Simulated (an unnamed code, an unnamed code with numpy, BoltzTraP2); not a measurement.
# AlN: hole mobility, acoustic against temperature, fitted and tested on a withheld row

The database entry behind the starting cell differs from later determinations by our own check (inner coordinate u about 0.002 short), so it need not match the best structure at ambient conditions.

System: AlN, 2 Al and 2 N in the cell, space group P6_3mc. Cell as run: a = 3.113, b = 3.113, c = 4.981 Å, angles 90.0, 90.0, 120.0°, 4 atoms. From the study “AlN: polar coupling, polarons and model mobilities”.

Method: DFT LDA, scalar-relativistic, plane waves, PAW (unnamed code). Settings shared by all rows: cutoff 420 eV. The relaxation-time mobilities include in-scattering, computed again from the inputs after a first pass without it. The continuum model cannot tell whether a carrier traps itself on a few atoms, as holes do in many halides and oxides. Two models stand side by side: the polaron model dresses the carrier and counts polar modes alone, while the relaxation-time model keeps the bare mass and adds acoustic and impurity scattering, so their mobilities need not agree. Hellwarth's formula also reads low where kT is well under the phonon energy, by about 3kT/2ħω. These are closed-form models on parabolic, isotropic bands, good for trends.

Models at n = N_ionised = 1e16 cm^-3; no intervalley or optical deformation scattering.

Computed values, one withheld:

```csv
temperature (K),"hole mobility, acoustic (cm²/Vs)"
100,7180
150,3910
200,2540
300,1380
400,898
500,?
700,388
```

Q: What hole mobility, acoustic should the row at temperature = 500 K hold? Fit a suitable law to the other rows.

**Law.** Phonon-limited mobilities often follow a power of the temperature over a limited range, a straight line of ln μ against ln T. Only rows from 200 K up are used. In symbols, ln μ = c0 + c1 ln T, with hole mobility, acoustic in cm²/Vs.

**Fit.** Least squares on 4 rows: the means are 5.88617 for ln T and 6.95772 for ln μ; the sums about the means are Sxx = 0.832076 and Sxy = -1.24757. So c1 = Sxy/Sxx = -1.4993 and c0 = 6.95772 − c1 × 5.88617 = 15.783.

```csv
temperature (K),ln T,ln μ,computed,fit,computed − fit
200,5.2983,7.8399,2540,2538.3,1.7
300,5.7038,7.2298,1380,1382.0,-2.0
400,5.9915,6.8002,898,897.8,0.2
700,6.5511,5.9610,388,388.0,0.0
```

The exponent is c1 = -1.5, so μ goes as T^-1.5 over this range. This recovers the T^(−3/2) law that the deformation-potential formula has built in.

**Prediction.** At temperature = 500 K, ln T = 6.2146, the fit gives ln μ = 6.4655, so the law predicts 642.6 cm²/Vs. The computed value is 643 cm²/Vs, within one unit of its last digit of the prediction. The row lies between fitted rows, so this is an interpolation.

Wall times in the study that this comes from, which may hold more runs than are used here (LDA, AlN, 4 atoms), all on 4 threads of Arm Neoverse V1, shared host:

| program | run | k-mesh | cutoff | dense mesh | runs | wall time |
| --- | --- | --- | --- | --- | --- | --- |
| unnamed code | SCF | 6×6×4 | 420 eV | – | 2 | 0.43 to 0.49 s each |
| unnamed code | relaxation of atoms | 9×9×6 | 420 eV | – | 1 | 3.3 s |
| unnamed code | SCF, dense-mesh levels and bands, from a saved state | 9×9×6 | 420 eV | 24×24×12 | 1 | 5.9 s |
| unnamed code | SCF and states at listed k-points, from a saved state | 9×9×6 | 420 eV | – | 2 | 1.2 to 3.4 s each |
| BoltzTraP2 | BoltzTraP2 interpolation and integration | – | – | 24×24×12 | 1 | 10 s |
| unnamed code | relaxation of atoms and states at listed k-points | 6×6×4 | 420 eV | – | 6 | 1.4 to 2.8 s each |
| unnamed code | DFPT phonons | 9×9×6 | 420 eV | – | 1 | 25 s |

[Launcher and loader lines and one remark on files are left out of these logs.]

[Logs are printed without paths, hosts, clocks, repeated set-up lines and the standing remarks that a program may print on its own settings, such as how far it seeks lower states.]

[Hosts, paths, dates, database ids (printed as entryN), source tags and the programs' standing remarks are cut or masked in the printed files.]
